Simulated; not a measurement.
## Charge state +1 of H_i (bond centre, by F) in KF (Fm-3m)

Aim: the structure, spin and electronic states of H_i (bond centre, by F) in KF (Fm-3m) with charge +1. The model is a cell of 54 host atoms with 1 H put in.

Method: plane-wave PAW DFT, PBEsol; relaxation and single points of a defect supercell at fixed charge in a uniform background.

**1. The structure**

The cell holds 55 atoms: 27 K, 27 F and 1 H. Its edges and angles: a = 11.262 Å, b = 11.262 Å, c = 11.262 Å, α = 60.0°, β = 60.0°, γ = 60.0°. It derives from KF (space group Fm-3m). Nearest the centre at fractional (0.417, 0.583, 0.583): H55 at 0.00 Å, F28 at 1.33 Å, K35 at 1.33 Å, K29 at 2.97 Å, K33 at 2.97 Å, K47 at 2.97 Å, K51 at 2.97 Å, F16 at 2.97 Å. The cell carries charge +1.

The host's dielectric constants go in as inputs: 2.02 for the electrons alone, 6.21 with the ions, from a response run on this crystal (DFPT, PBEsol) at that run's own cell.

The cell's shortest repeat is 11.3 Å.

**2. Relaxing the atoms, PBEsol**

Random displacements of about 0.05 Å break the site symmetry at the start, so that the relaxation can reach a distorted minimum if there is one. Forces are taken at one point at (¼, ¼, ¼). The cell holds 1 electron fewer than the neutral one, with a uniform background that keeps it neutral on the whole.

The input, qp1.relax/input.yaml:

```yaml
crystal:
  lattice:
    - [0.0, 7.9632402, 7.9632402]
    - [7.9632402, 0.0, 7.9632402]
    - [7.9632402, 7.9632402, 0.0]
  atoms:
    - { symbol: K, position: [0.0, 0.0, 0.0] }
    - { symbol: F, position: [0.16666667, 0.16666667, 0.16666667] }
    - { symbol: K, position: [0.0, 0.0, 0.33333333] }
    - { symbol: F, position: [0.16666667, 0.16666667, 0.5] }
    - { symbol: K, position: [0.0, 0.0, 0.66666667] }
    - { symbol: F, position: [0.16666667, 0.16666667, 0.83333333] }
    - { symbol: K, position: [0.0, 0.33333333, 0.0] }
    - { symbol: F, position: [0.16666667, 0.5, 0.16666667] }
    - { symbol: K, position: [0.0, 0.33333333, 0.33333333] }
    - { symbol: F, position: [0.16666667, 0.5, 0.5] }
    - { symbol: K, position: [0.0, 0.33333333, 0.66666667] }
    - { symbol: F, position: [0.16666667, 0.5, 0.83333333] }
    - { symbol: K, position: [0.0, 0.66666667, 0.0] }
    - { symbol: F, position: [0.16666667, 0.83333333, 0.16666667] }
    - { symbol: K, position: [0.0, 0.66666667, 0.33333333] }
    - { symbol: F, position: [0.16666667, 0.83333333, 0.5] }
    - { symbol: K, position: [0.0, 0.66666667, 0.66666667] }
    - { symbol: F, position: [0.16666667, 0.83333333, 0.83333333] }
    - { symbol: K, position: [0.33333333, 0.0, 0.0] }
    - { symbol: F, position: [0.5, 0.16666667, 0.16666667] }
    - { symbol: K, position: [0.33333333, 0.0, 0.33333333] }
    - { symbol: F, position: [0.5, 0.16666667, 0.5] }
    - { symbol: K, position: [0.33333333, 0.0, 0.66666667] }
    - { symbol: F, position: [0.5, 0.16666667, 0.83333333] }
    - { symbol: K, position: [0.33333333, 0.33333333, 0.0] }
    - { symbol: F, position: [0.5, 0.5, 0.16666667] }
    - { symbol: K, position: [0.33333333, 0.33333333, 0.33333333] }
    - { symbol: F, position: [0.5, 0.5, 0.5] }
    - { symbol: K, position: [0.33333333, 0.33333333, 0.66666667] }
    - { symbol: F, position: [0.5, 0.5, 0.83333333] }
    - { symbol: K, position: [0.33333333, 0.66666667, 0.0] }
    - { symbol: F, position: [0.5, 0.83333333, 0.16666667] }
    - { symbol: K, position: [0.33333333, 0.66666667, 0.33333333] }
    - { symbol: F, position: [0.5, 0.83333333, 0.5] }
    - { symbol: K, position: [0.33333333, 0.66666667, 0.66666667] }
    - { symbol: F, position: [0.5, 0.83333333, 0.83333333] }
    - { symbol: K, position: [0.66666667, 0.0, 0.0] }
    - { symbol: F, position: [0.83333333, 0.16666667, 0.16666667] }
    - { symbol: K, position: [0.66666667, 0.0, 0.33333333] }
    - { symbol: F, position: [0.83333333, 0.16666667, 0.5] }
    - { symbol: K, position: [0.66666667, 0.0, 0.66666667] }
    - { symbol: F, position: [0.83333333, 0.16666667, 0.83333333] }
    - { symbol: K, position: [0.66666667, 0.33333333, 0.0] }
    - { symbol: F, position: [0.83333333, 0.5, 0.16666667] }
    - { symbol: K, position: [0.66666667, 0.33333333, 0.33333333] }
    - { symbol: F, position: [0.83333333, 0.5, 0.5] }
    - { symbol: K, position: [0.66666667, 0.33333333, 0.66666667] }
    - { symbol: F, position: [0.83333333, 0.5, 0.83333333] }
    - { symbol: K, position: [0.66666667, 0.66666667, 0.0] }
    - { symbol: F, position: [0.83333333, 0.83333333, 0.16666667] }
    - { symbol: K, position: [0.66666667, 0.66666667, 0.33333333] }
    - { symbol: F, position: [0.83333333, 0.83333333, 0.5] }
    - { symbol: K, position: [0.66666667, 0.66666667, 0.66666667] }
    - { symbol: F, position: [0.83333333, 0.83333333, 0.83333333] }
    - { symbol: H, position: [0.416667, 0.583333, 0.583333] }
  host:
    repeats: [3, 3, 3]
    atoms:
      - { symbol: K, position: [0.0, 0.0, 0.0] }
      - { symbol: F, position: [0.5, 0.5, 0.5] }
total_charge: 1
basis:
  ecutwfc: 420
  xc_grid: 2
hamiltonian:
  xc: pbesol
  pseudopotentials: { kind: paw, paw: { folder: soft_1 }, xc_functional: pbe }
kpoints:
  mp_grid: { grid: [1, 1, 1], shift: [0.25, 0.25, 0.25] }
scf:
  occupations: { method: fixed }
  max_iter: 60
output:
  forces: true
  charged_corrections:
    epsilon: 2.02
    static_epsilon: 6.21
    defect_position: [0.416667, 0.583333, 0.583333]
relax:
  f_tol: 0.02
  max_steps: 80
  random_displacement: { amplitude: 0.05, seed: 2666 }
checkpoint:
  write: "../qp1.relax.run"
  compress: false
  write_wavefunctions: true
  write_every: 100000
```

On the command line:

```sh
$ dft run input.yaml --threads 4 --pin off --max-ram 7536MiB --backend cpu --events-out ev --progress --plain --runs-dir out
```

Numbers of over 12 decimals in the logs are rounded to 6 here.

Log:

```text
[... repeated set-up lines and file paths are left out, and long positions are rounded to six places ...]
Engine: dft, x86_64-unknown-linux-gnu
Pseudopotentials: kind: paw
Pseudopotential: K, paw, valence charge 9, recommended cutoff 420 eV (normal), soft_1/K.paw
Pseudopotential: F, paw, valence charge 7, recommended cutoff 420 eV (normal), soft_1/F.paw
Pseudopotential: H, paw, valence charge 1, recommended cutoff 420 eV (normal), soft_1/H.paw
Functional definition: PBEsol
  exchange = pbesol_x
  correlation = pbesol_c
Crystal: 55 atoms, lattice volume = 1009.949 Å³
Basis set: ecut = 420 eV, 19795 PW (Γ), exchange–correlation on 160×160×160 points (8 copies of the dense FFT grid, shifted against one another)
Bands: 271, of which v1, the nominal top of the filled ones, is band 216 counted from 1 (215 counted from 0)
Symmetry: 1 space group operations
k-points: 1
Non-local potential: K, projectors of the file, l = 0: 3, l = 1: 2, l = 2: 2
Non-local potential: F, projectors of the file, l = 0: 2, l = 1: 2, l = 2: 1
Non-local potential: H, projectors of the file, l = 0: 2, l = 1: 1
PAW form: soft (Blöchl's): semilocal exchange-correlation on the pseudo side does not see the compensation charge
PAW frozen core: K, regenerated for the run's functional, and the local potential with it (the file was generated under x = pbe(κ = 0.804, μ = 0.219515), c = pbe(β = 0.066725))
PAW frozen core: F, regenerated for the run's functional, and the local potential with it (the file was generated under x = pbe(κ = 0.804, μ = 0.219515), c = pbe(β = 0.066725))
PAW one-centre angular grid: K, 110 points (default); XC on 64 Gauss nodes
PAW one-centre angular grid: F, 110 points (default); XC on 64 Gauss nodes
PAW one-centre angular grid: H, 110 points (default); XC on 64 Gauss nodes
Initial density: superposition of atomic densities (chi_scale 0.1, normalization cell, long waves kept (reshape's long-wave potential 0.05 eV rms))
Initial wavefunctions: pseudopotential atomic-orbital guess
Functional: x = pbesol(κ = 0.804, μ = 0.123457), c = pbesol(β = 0.046)
SCF iter   1: F=—  HF=-62720.244887 eV  |F-HF|=—  |Δ(HF+E_count)|=         —  Δρ=2.06e-1  dr2=3.74e2  ethr=3.10e-3  ⟨swp⟩=6.0  Hψ=1156  notcnv=0  defer=53
preconditioner: auto → Resta (q_TF=auto, 2.368 Å⁻¹)  ε∞=3.2  [insulator: Δε(μ)=2.474 eV  Ē_g=15.315 eV  n_scr=258 (ndim 8)  ℏωp=22.7 eV  f_vac=0.000  ε∞_Penn≈3.2]
SCF iter   2: F=—  HF=-62646.295945 eV  |F-HF|=—  |Δ(HF+E_count)|=    7.39e1  Δρ=1.03e-1  dr2=5.92e1  ethr=3.10e-3  ⟨swp⟩=5.0  Hψ=793  notcnv=0  defer=53
SCF iter   3: F=—  HF=-62632.075390 eV  |F-HF|=—  |Δ(HF+E_count)|=    1.42e1  Δρ=2.44e-2  dr2=6.12e0  ethr=3.10e-3  ⟨swp⟩=3.0  Hψ=483  notcnv=0  defer=52
SCF iter   4: F=—  HF=-62631.256866 eV  |F-HF|=—  |Δ(HF+E_count)|=   8.19e-1  Δρ=8.29e-3  dr2=6.83e-1  ethr=1.42e-3  ⟨swp⟩=3.0  Hψ=512  notcnv=0  defer=53
SCF iter   5: F=—  HF=-62631.291340 eV  |F-HF|=—  |Δ(HF+E_count)|=   3.45e-2  Δρ=2.22e-3  dr2=4.24e-2  ethr=1.58e-4  ⟨swp⟩=3.0  Hψ=373  notcnv=0  defer=53
SCF iter   6: F=—  HF=-62631.301748 eV  |F-HF|=—  |Δ(HF+E_count)|=   1.04e-2  Δρ=1.30e-3  dr2=1.24e-2  ethr=9.82e-6  ⟨swp⟩=3.0  Hψ=414  notcnv=0  defer=53
SCF iter   7: F=—  HF=-62631.300656 eV  |F-HF|=—  |Δ(HF+E_count)|=   1.09e-3  Δρ=4.16e-4  dr2=1.96e-3  ethr=2.86e-6  ⟨swp⟩=3.0  Hψ=561  notcnv=0  defer=53
SCF iter   8: F=—  HF=-62631.302695 eV  |F-HF|=—  |Δ(HF+E_count)|=   2.04e-3  Δρ=7.08e-5  dr2=7.55e-5  ethr=4.54e-7  ⟨swp⟩=2.0  Hψ=412  notcnv=0  defer=53
SCF iter   9: F=-62631.302725 eV  HF=-62631.302727 eV  |F-HF|=2.09e-6  |Δ(HF+E_count)|=   3.22e-5  Δρ=2.60e-5  dr2=6.50e-6  ethr=2.31e-9  ⟨swp⟩=4.0  Hψ=867  notcnv=0
SCF 1 converged in 9 iterations: F = -62631.302725 eV  dr2 = 6.50e-6
  greatest PAW one-centre occupation: 0.987 electrons in one spin orbital (limit 2), on the K atom at site 32 (counted from 0), in its partial waves of l = 0
relax step   1: F+E_penalty+E_count = -62631.30272468 eV  Δ(F+E_penalty+E_count) = +0.000e0 eV  max|allowed force component| = 9.350e0 eV/Å  Δτ_max = 0.0000 Å  (9 SCF iters, dr2 threshold 1.00e-5 eV, accepted)
[... the SCF cycles and remarks between the steps are left out from here to the last step ...]
relax step   2: F+E_penalty+E_count = -62633.36656881 eV  Δ(F+E_penalty+E_count) = -2.064e0 eV  max|allowed force component| = 7.090e0 eV/Å  Δτ_max = 0.1944 Å  (6 SCF iters, dr2 threshold 1.00e-4 eV, accepted)
relax step   3: F+E_penalty+E_count = -62634.30899876 eV  Δ(F+E_penalty+E_count) = -9.424e-1 eV  max|allowed force component| = 3.988e0 eV/Å  Δτ_max = 0.1473 Å  (6 SCF iters, dr2 threshold 1.00e-4 eV, accepted)
relax step   4: F+E_penalty+E_count = -62634.61124252 eV  Δ(F+E_penalty+E_count) = -3.022e-1 eV  max|allowed force component| = 4.820e0 eV/Å  Δτ_max = 0.1850 Å  (6 SCF iters, dr2 threshold 1.00e-4 eV, accepted)
relax step   5: F+E_penalty+E_count = -62634.82766867 eV  Δ(F+E_penalty+E_count) = -2.164e-1 eV  max|allowed force component| = 6.917e-1 eV/Å  Δτ_max = 0.1947 Å  (5 SCF iters, dr2 threshold 1.00e-4 eV, accepted)
relax step   6: F+E_penalty+E_count = -62634.84772382 eV  Δ(F+E_penalty+E_count) = -2.006e-2 eV  max|allowed force component| = 1.768e-1 eV/Å  Δτ_max = 0.1064 Å  (5 SCF iters, dr2 threshold 2.99e-5 eV, accepted)
relax step   7: F+E_penalty+E_count = -62634.88522781 eV  Δ(F+E_penalty+E_count) = -3.750e-2 eV  max|allowed force component| = 5.079e-1 eV/Å  Δτ_max = 0.2000 Å  (7 SCF iters, dr2 threshold 1.95e-6 eV, accepted)
relax step   8: F+E_penalty+E_count = -62634.93093293 eV  Δ(F+E_penalty+E_count) = -4.571e-2 eV  max|allowed force component| = 1.324e0 eV/Å  Δτ_max = 0.1956 Å  (6 SCF iters, dr2 threshold 1.69e-5 eV, accepted)
relax step   9: F+E_penalty+E_count = -62635.07470412 eV  Δ(F+E_penalty+E_count) = -1.438e-1 eV  max|allowed force component| = 1.242e0 eV/Å  Δτ_max = 0.1947 Å  (6 SCF iters, dr2 threshold 1.00e-4 eV, accepted)
relax step  10: F+E_penalty+E_count = -62635.37216657 eV  Δ(F+E_penalty+E_count) = -2.975e-1 eV  max|allowed force component| = 7.997e-1 eV/Å  Δτ_max = 0.1980 Å  (6 SCF iters, dr2 threshold 1.00e-4 eV, accepted)
relax step  11: F+E_penalty+E_count = -62635.71774247 eV  Δ(F+E_penalty+E_count) = -3.456e-1 eV  max|allowed force component| = 9.555e-1 eV/Å  Δτ_max = 0.1948 Å  (6 SCF iters, dr2 threshold 1.00e-4 eV, accepted)
relax step  12: F+E_penalty+E_count = -62635.90167580 eV  Δ(F+E_penalty+E_count) = -1.839e-1 eV  max|allowed force component| = 6.576e-1 eV/Å  Δτ_max = 0.2000 Å  (7 SCF iters, dr2 threshold 1.00e-4 eV, accepted)
relax step  13: F+E_penalty+E_count = -62635.90590682 eV  Δ(F+E_penalty+E_count) = -4.231e-3 eV  max|allowed force component| = 3.225e-1 eV/Å  Δτ_max = 0.0844 Å  (6 SCF iters, dr2 threshold 1.00e-4 eV, accepted)
relax step  14: F+E_penalty+E_count = -62635.93464934 eV  Δ(F+E_penalty+E_count) = -2.874e-2 eV  max|allowed force component| = 1.515e-2 eV/Å  Δτ_max = 0.0582 Å  (6 SCF iters, dr2 threshold 2.50e-5 eV, accepted)
iter 1 solved again at ethr=2.10e-9 eV; its pass at ethr=3.10e-3 eV (dr2=9.08e-6 eV) is discarded
SCF iter   1: F=—  HF=-62635.934630 eV  |F-HF|=—  |Δ(HF+E_count)|=         —  Δρ=3.86e-5  dr2=9.09e-6  ethr=2.10e-9  ⟨swp⟩=1.0  Hψ=654  notcnv=0  defer=51
SCF iter   2: F=—  HF=-62635.934654 eV  |F-HF|=—  |Δ(HF+E_count)|=   2.37e-5  Δρ=1.02e-5  dr2=9.74e-7  ethr=2.10e-9  ⟨swp⟩=3.0  Hψ=413  notcnv=0  defer=51
SCF iter   3: F=—  HF=-62635.934654 eV  |F-HF|=—  |Δ(HF+E_count)|=   1.77e-7  Δρ=4.33e-6  dr2=3.37e-7  ethr=2.25e-10  ⟨swp⟩=2.0  Hψ=403  notcnv=0  defer=51
SCF iter   4: F=-62635.934654 eV  HF=-62635.934654 eV  |F-HF|=3.21e-8  |Δ(HF+E_count)|=   3.90e-7  Δρ=3.13e-6  dr2=6.22e-8  ethr=2.31e-11  ⟨swp⟩=3.0  Hψ=975  notcnv=0
SCF 15 converged in 4 iterations: F = -62635.934654 eV  dr2 = 6.22e-8
relax step  15: F+E_penalty+E_count = -62635.93465434 eV  Δ(F+E_penalty+E_count) = -4.999e-6 eV  max|allowed force component| = 1.585e-2 eV/Å  Δτ_max = 0.0000 Å  (4 SCF iters, accepted)
NSCF: frozen V_eff on 1 k-points
the band table was solved once a step of the walk had ended and its energy, with any forces and stress, was formed, with the checks that follow a solve (1172 applications of the Hamiltonian). They found nothing against the state; [...]
SCF converged after 4 iterations
Free energy (F): -62635.934654 eV
Harris-Foulkes:  -62635.934654 eV  (|F-HF|=3.21e-8)
Internal energy: -62635.934654 eV  (E = F + TS)
E sigma→0 (E₀):  -62635.934654 eV
Fermi energy:    1.572475 eV
--- Per-component energies (eV) ---
  E_band       = -3335.593998
  E_kinetic    = 12242.999177
  E_local      = -30050.753396  (includes V_loc(G=0)·N_el)
  E_nonlocal   = 2724.220164
  E_hartree    = 10813.143170
  E_xc         = -5693.276054
  E_vxc        = -7120.445056  (∫ρ·V_xc dr)
  E_paw        = -25916.119418  (= ΣΔE_a)
  E_vpaw       = -2757.937315  (= ΣTr[D̂ρ^β])
  E_aug_tail   = 0.017949  (compensation charges beyond the density's cutoff)
  E_ewald      = -26760.225102
  E_core_change = 4.058855  (= ΣΔE_core)
  E_smearing   = -0.000000  (= −TS)
  E_closure    = 0.000000  (closes the sum)
  E_deformation_potential = 13.085268  (in the stress; not in F)
  Σ components = -62635.934654   (vs F -62635.934654, Δ=0.00e0)
--- Forces (eV/Å), atoms counted from 1 ---
  atom   1  K      0.00235014     0.00075792    -0.00148557
  atom   2  F     -0.00054164     0.00151879     0.00057803
  [... 9 atoms left out ...]
  atom  12  F     -0.01584807    -0.00084191     0.01505962
  [... 15 atoms left out ...]
  atom  28  F      0.01421877    -0.00135632    -0.01540891
  atom  29  K      0.00264856     0.00016186     0.00227222
  atom  30  F      0.00145901     0.00161509     0.00142582
  [... 2 atoms left out ...]
  atom  33  K      0.00101542    -0.00184016     0.00040887
  atom  34  F     -0.00024065     0.00005338    -0.00114730
  atom  35  K     -0.00156956    -0.00081013     0.00042149
  [... 11 atoms left out ...]
  atom  47  K      0.00004773     0.00247523    -0.00068964
  [... 3 atoms left out ...]
  atom  51  K     -0.00031927    -0.00009033     0.00023426
  [... 3 atoms left out ...]
  atom  55  H      0.00734087     0.00214166    -0.00446525
  max |Σ_I F_I| component: 6.90e-5 eV/Å
--- Charged-cell corrections in eV (Makov–Payne, q = +1.000 e, ε = 6.210) ---
  F (periodic)     = -62635.934654  (uncorrected; the corrections below are reported, never added to it)
  E_corr1          = +0.333762  (monopole, q²α_M/2εL)
  F Makov-Payne    = -62635.600893  (F + E_corr1; no measured alignment; for a localised charge, not one spread in a band: unchecked)
  no potential alignment in this run, which stands beside a crystal: run the host's input off dft write-host-input, and read the two finished runs by dft place-levels (neither reads a slab, a wire or a sheet, whose cell leaves a vacuum)
--- Band table (eV) ---
  k-point 0: bands = ["-24.4784", "-24.4607", "-24.4483", "-24.4427", [... 263 left out ...] "12.0973", "12.1190", "12.1931", "12.3052"]
--- Relaxed structure (15 steps of the walk, 15 accepted, 0 SCFs on fresh bases) ---
  F+E_penalty+E_count = -62635.93465434 eV   max|allowed force component| = 1.585e-2 eV/Å
  atoms:
    - { symbol: K, position: [-0.004855, 0.002685, 0.003858] }
    - { symbol: F, position: [0.168726, 0.175441, 0.157883] }
    [... 9 atoms left out ...]
    - { symbol: F, position: [0.233675, 0.502609, 0.765375] }
    [... 15 atoms left out ...]
    - { symbol: F, position: [0.438492, 0.502597, 0.560587] }
    - { symbol: K, position: [0.334818, 0.292940, 0.664280] }
    - { symbol: F, position: [0.498955, 0.510946, 0.828380] }
    [... 2 atoms left out ...]
    - { symbol: K, position: [0.326371, 0.671813, 0.334391] }
    - { symbol: F, position: [0.510141, 0.843021, 0.488922] }
    - { symbol: K, position: [0.334802, 0.712187, 0.664332] }
    [... 11 atoms left out ...]
    - { symbol: K, position: [0.664674, 0.333562, 0.672661] }
    [... 3 atoms left out ...]
    - { symbol: K, position: [0.671631, 0.674590, 0.327429] }
    [... 3 atoms left out ...]
    - { symbol: H, position: [0.336145, 0.502600, 0.662858] }
```

Run time: 3.2 min. Hardware: 4 threads of Intel Xeon Platinum 8259CL at 2.50GHz (Skylake/Cascade Lake), shared host; peak memory 1.9 GiB; 10 min of CPU time.

Step by step:

| step | energy less that of the first step (eV) | largest force component (eV/Å) |
| --- | --- | --- |
| 1 | 0.0000 | 9.3504 |
| 2 | -2.0638 | 7.0904 |
| 3 | -3.0063 | 3.9884 |
| 4 | -3.3085 | 4.8204 |
| 5 | -3.5249 | 0.6917 |
| 6 | -3.5450 | 0.1768 |
| 7 | -3.5825 | 0.5079 |
| 8 | -3.6282 | 1.3241 |
| 9 | -3.7720 | 1.2421 |
| 10 | -4.0694 | 0.7997 |
| 11 | -4.4150 | 0.9555 |
| 12 | -4.5990 | 0.6576 |
| 13 | -4.6032 | 0.3225 |
| 14 | -4.6319 | 0.0152 |
| 15 | -4.6319 | 0.0158 |

The atoms that moved most (Å, from the sites as typed, ahead of the random displacement, the mean shift of all atoms taken out):

```
atom      dx     dy      dz  length
 H55  -0.012  0.000  -1.293   1.293
 F12  -0.523  0.000   0.545   0.755
 F28   0.501  0.000  -0.478   0.692
 K35   0.342  0.001   0.365   0.500
 K29  -0.343  0.000  -0.319   0.468
 F34  -0.013  0.000   0.149   0.150
 F22  -0.126  0.000   0.037   0.132
 F18   0.126  0.000   0.009   0.126
```

The largest force component ends at 0.0158 eV/Å, within the tolerance of 0.02 eV/Å. The energy fell by 4.63 eV, counted from the randomly displaced start.

Neighbours of H55 at the end:

```
atom  distance (Å)
 F28         1.152
 F12         1.154
 K29         2.361
 K35         2.361
 K33         3.237
 K47         3.237
 K17         3.250
 K25         3.251
 F10         3.254
 F24         3.255
 F16         3.256
 F30         3.257
```

Among the atoms that came to bonding distance: F12–H55 1.15 Å (from 2.97).

(Continued in part 2 of 2.)

[Logs are printed without paths, hosts, clocks, repeated set-up lines and the standing remarks that a program may print on its own settings, such as how far it seeks lower states.]

[Hosts, paths, dates, database ids (printed as entryN), source tags and the programs' standing remarks are cut or masked in the printed files.]

[A defect's name tells the site on which it was built; relaxed atoms can leave that site.]

[For some hosts the program warned that the k-mesh of the response run may be too coarse for force constants and the static dielectric constant; such warnings are not shown here.]
